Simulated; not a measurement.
# Fe2Si: parallel and opposed starts

A self-consistent run ends on one state, which hangs on the start. Several orders of Fe2Si are therefore started and their energies compared.

Method: PBEsol; plane-wave spin-polarised DFT, collinear, default PAW files, self-consistent single point.

Most raw output is cut from this account.

In doubt: warnings of the run leave room for a lower electronic state (step 3), so energies may not be the lowest and differences between runs may mislead; couplings from runs with rigid moments are approximate, which bears on exchange couplings and what follows from them.

## 1. The starting structure

It takes space group I4/mmm (No. 139, tetragonal). Conventional cell: a = 2.695 Å, b = 2.695 Å, c = 8.905 Å, α = 90.00°, β = 90.00°, γ = 90.00°. Nearest to Fe lie 4 Si at 2.38 Å and 4 Fe at 2.49 Å. Nearest to Si lie 8 Fe at 2.38 Å. Farther neighbours are not listed.

## 2. Order 1, typed as ferro ++

The density is converged from the given moments; the state reached depends on that start.

All moments start parallel, the simplest order.

File input.yaml:

```yaml
crystal:
  lattice:
    - [-1.347484, 1.347484, 4.452568]
    - [1.347484, -1.347484, 4.452568]
    - [1.347484, 1.347484, -4.452568]
  atoms:
    - { symbol: Fe, position: [0.339632, 0.339632, 0.0], spin: 2.8 }
    - { symbol: Fe, position: [0.660368, 0.660368, 0.0], spin: 2.8 }
    - { symbol: Si, position: [0.0, 0.0, 0.0] }
magnetization:
  spin_polarized: true
kpoints:
  mp_grid: { grid: [20, 20, 20] }
hamiltonian:
  xc: pbesol
scf:
  occupations: { method: fermi_dirac, width: 0.05 }
  lower_state_search: "off"
checkpoint:
  write: ground.run
  compress: false
  write_wavefunctions: false
  write_every: 100000
```

The run is started by

```
> dft run input.yaml --threads 2 --pin off --max-ram 5120MiB --backend cpu --events-out ev --progress --plain --runs-dir out
```

The job ended after 36 s (2 threads of Arm Neoverse V2, shared host; peak memory 0.9 GiB).

Site moment by atom:

```tsv
atom	site moment (μB)
Fe1	1.23
Fe2	1.23
Si3	-0.05
```

The run ends ferromagnetic, with moments up to 1.23 μB.

## 3. Start 2: antiferro +−

Now an order with opposed moments, at the same cutoff and smearing.

input.yaml, as its differences from that of step 2:

```diff
@@ -7,3 +7,3 @@
     - { symbol: Fe, position: [0.339632, 0.339632, 0.0], spin: 2.8 }
-    - { symbol: Fe, position: [0.660368, 0.660368, 0.0], spin: 2.8 }
+    - { symbol: Fe, position: [0.660368, 0.660368, 0.0], spin: -2.8 }
     - { symbol: Si, position: [0.0, 0.0, 0.0] }
```

Wall time 2.5 min (2 threads); peak memory 1.1 GiB.

The site moment vanishes on all atoms.

The run ends non-magnetic by the rule used here (no moment over 0.15 μB; the largest is 0.000), 59.9 meV an atom above the first run in free energy.

## 4. Order 3, typed as antiferro q=(1/2,1/2,1/2) +−−+

Wavevectors q are in fractions of the reciprocal vectors of the first cell as typed.

The cell is doubled to 6 atoms to hold this order.

input.yaml, the sections that differ from step 3:

```yaml
crystal:
  lattice:
    - [-2.694968, 2.694968, 8.905136]
    - [0.0, 0.0, 8.905136]
    - [0.0, 2.694968, 0.0]
  atoms:
    - { symbol: Fe, position: [0.0, 0.339632, 0.0], spin: 2.8 }
    - { symbol: Fe, position: [0.5, 0.339632, 0.0], spin: -2.8 }
    - { symbol: Fe, position: [0.0, 0.660368, 0.0], spin: -2.8 }
    - { symbol: Fe, position: [0.5, 0.660368, 0.0], spin: 2.8 }
    - { symbol: Si, position: [0.0, 0.0, 0.0] }
    - { symbol: Si, position: [0.5, 0.0, 0.0] }
kpoints:
  mp_grid: { grid: [10, 20, 20] }
# magnetization, hamiltonian, scf, checkpoint: as in step 3
```

Elapsed: 61 s, on 2 threads; peak memory 1.4 GiB.

Site moment by atom:

```tsv
atom	site moment (μB)
Fe1	1.32
Fe2	-1.32
Fe3	-1.32
Fe4	1.32
Si5	0.00
Si6	0.00
```

The run ends antiferromagnetic, with moments up to 1.32 μB, 18.4 meV an atom above the first run in free energy.

## 5. Order 4, typed as antiferro q=(1/2,1/2,1/2) +−+−

A self-consistent run from these starting moments shows which magnetic state they lead to.

The cell is doubled to 6 atoms to hold this order.

input.yaml, the sections that differ from step 4:

```yaml
crystal:
  lattice:
    - [-2.694968, 2.694968, 8.905136]
    - [0.0, 0.0, 8.905136]
    - [0.0, 2.694968, 0.0]
  atoms:
    - { symbol: Fe, position: [0.0, 0.339632, 0.0], spin: 2.8 }
    - { symbol: Fe, position: [0.5, 0.339632, 0.0], spin: -2.8 }
    - { symbol: Fe, position: [0.0, 0.660368, 0.0], spin: 2.8 }
    - { symbol: Fe, position: [0.5, 0.660368, 0.0], spin: -2.8 }
    - { symbol: Si, position: [0.0, 0.0, 0.0] }
    - { symbol: Si, position: [0.5, 0.0, 0.0] }
# magnetization, kpoints, hamiltonian, scf, checkpoint: as in step 4
```

Run time: 64 s. Hardware: 2 threads; peak memory 1.4 GiB; 2.1 min of CPU time.

The run ends antiferromagnetic, with moments up to 0.474 μB, 55.0 meV an atom above the first run in free energy.

## 6. Start 5: antiferro q=(0,0,1/2) +−−+

This order needs a doubled cell of 6 atoms.

This run holds the same structure in another cell (a 9.686 → 4.843 Å, b 8.905 → 4.843 Å, c 2.695 → 9.686 Å, α 90.0 → 147.7°, β 73.8 → 147.7°, γ 23.2 → 46.3°).

input.yaml, the sections that differ from step 5:

```yaml
crystal:
  lattice:
    - [-1.347484, 1.347484, 4.452568]
    - [1.347484, -1.347484, 4.452568]
    - [2.694968, 2.694968, -8.905136]
  atoms:
    - { symbol: Fe, position: [0.339632, 0.339632, 0.0], spin: 2.8 }
    - { symbol: Fe, position: [0.339632, 0.339632, 0.5], spin: -2.8 }
    - { symbol: Fe, position: [0.660368, 0.660368, 0.0], spin: -2.8 }
    - { symbol: Fe, position: [0.660368, 0.660368, 0.5], spin: 2.8 }
    - { symbol: Si, position: [0.0, 0.0, 0.0] }
    - { symbol: Si, position: [0.0, 0.0, 0.5] }
kpoints:
  mp_grid: { grid: [20, 20, 10] }
# magnetization, hamiltonian, scf, checkpoint: as in step 5
```

Wall time 2.1 min (2 threads); peak memory 2.1 GiB.

The run ends non-magnetic by the rule used here (no moment over 0.15 μB; the largest is 0.000), 59.9 meV an atom above the first run in free energy.

## 7. Run 6 (antiferro q=(0,1/2,0) +−−+)

The cell is doubled to 6 atoms to hold this order.

This run holds the same structure in another cell (b 4.843 → 9.686 Å, c 9.686 → 4.843 Å).

input.yaml, the sections that differ from step 6:

```yaml
crystal:
  lattice:
    - [-1.347484, 1.347484, 4.452568]
    - [2.694968, -2.694968, 8.905136]
    - [1.347484, 1.347484, -4.452568]
  atoms:
    - { symbol: Fe, position: [0.339632, 0.169816, 0.0], spin: 2.8 }
    - { symbol: Fe, position: [0.339632, 0.669816, 0.0], spin: -2.8 }
    - { symbol: Fe, position: [0.660368, 0.330184, 0.0], spin: -2.8 }
    - { symbol: Fe, position: [0.660368, 0.830184, 0.0], spin: 2.8 }
    - { symbol: Si, position: [0.0, 0.0, 0.0] }
    - { symbol: Si, position: [0.0, 0.5, 0.0] }
kpoints:
  mp_grid: { grid: [20, 10, 20] }
# magnetization, hamiltonian, scf, checkpoint: as in step 6
```

Elapsed: 2.9 min, on 2 threads; peak memory 3.4 GiB.

The run ends antiferromagnetic, with moments up to 0.936 μB, 53.7 meV an atom above the first run in free energy.

## 8. Energies of the orders

Lowest of the starts tried; no proof of the ground state; «order kept» is no where a typed moment turned over or fell under 0.15 μB. Ranking, by row:

```tsv
typed order	final state	order kept	energy over the lowest (meV an atom)	energy (meV a magnetic atom)	largest moment (μB)	net moment (μB a cell)	atoms
ferro ++	ferromagnetic	yes	0	0	1.23	2.348	3
antiferro q=(1/2,1/2,1/2) +--+	antiferromagnetic	yes	18.39	27.59	1.323	0	6
antiferro q=(0,1/2,0) +--+	antiferromagnetic	yes	53.75	80.62	0.936	0	6
antiferro q=(1/2,1/2,1/2) +-+-	antiferromagnetic	yes	55.01	82.51	0.474	0	6
antiferro q=(0,0,1/2) +--+	non-magnetic	no	59.9	89.85	0	0	6
antiferro +-	non-magnetic	no	59.91	89.86	0	0	3
```

## 9. Check by the couplings

Couplings from a run on the lowest state (rigid moments), the nearest shells, then any above a tenth of the largest J:

```tsv
pair	distance (Å)	mean J (meV)	range within the shell (meV)
Fe–Fe	2.49	9.60	0
Fe–Fe	2.69	3.24	0
Fe–Fe	2.86	15.4	0
Fe–Fe	3.81	-2.26	0
Fe–Fe	3.93	-1.84	0
Fe–Fe	4.55	1.59	0
Fe–Fe	4.76	0.529	0
Fe–Fe	4.84	0.558	0
```

With E = −Σ J e·e over ordered pairs, summed pair by pair out to 8.99 Å, the orders cost (meV a magnetic atom):

```tsv
typed order	self-consistent	from the couplings
ferro ++	0.0	0.0
antiferro q=(1/2,1/2,1/2) +--+	27.6	22.3
antiferro q=(0,1/2,0) +--+	80.6	76.8
antiferro q=(1/2,1/2,1/2) +-+-	82.5	108.1
```

## 10. Outcome

- lowest state found: ferromagnetic (typed ferro ++)
- largest site moment in that state: 1.23 μB
- net moment a cell in that state: 2.35 μB
- next state: antiferromagnetic, 27.6 meV a magnetic atom higher

What this shows: Of the runs that finished, the ferromagnetic state from the start «ferro ++» lies lowest, with moments up to 1.23 μB, 28 meV a magnetic atom below the next, an antiferromagnetic state. 2 of 6 starts lost or turned typed moments, so their energies belong to the state reached, not the one typed. The couplings rank the orders as the self-consistent runs do; the largest miss is 25.6 meV, on an order at 82.5 meV.

Caveats: Only free energies at a smearing of 0.05 eV are compared; with states at the Fermi level the differences shift at zero width. Only 5 distinct end states were reached, which is no proof of the ground state: further patterns and wavevectors are not in the ranking. The cell is a computed entry of a database, at its computed volume; whether it is the phase that this substance takes at low temperature was not checked, so the results belong to this structure alone. The program's own search for lower states was off in the run that this rests on.

[Logs and program files are shortened in this print: banners, set-up blocks, solver, clock and traceback lines can be left out without a mark of their own.]

[Logs are printed without paths, hosts, clocks, repeated set-up lines and the standing remarks that a program may print on its own settings, such as how far it seeks lower states.]

[Hosts, paths, dates, database ids (printed as entryN), source tags and the programs' standing remarks are cut or masked in the printed files.]

[Where a cell is said to come from a database of computed structures, the database is the Materials Project.]
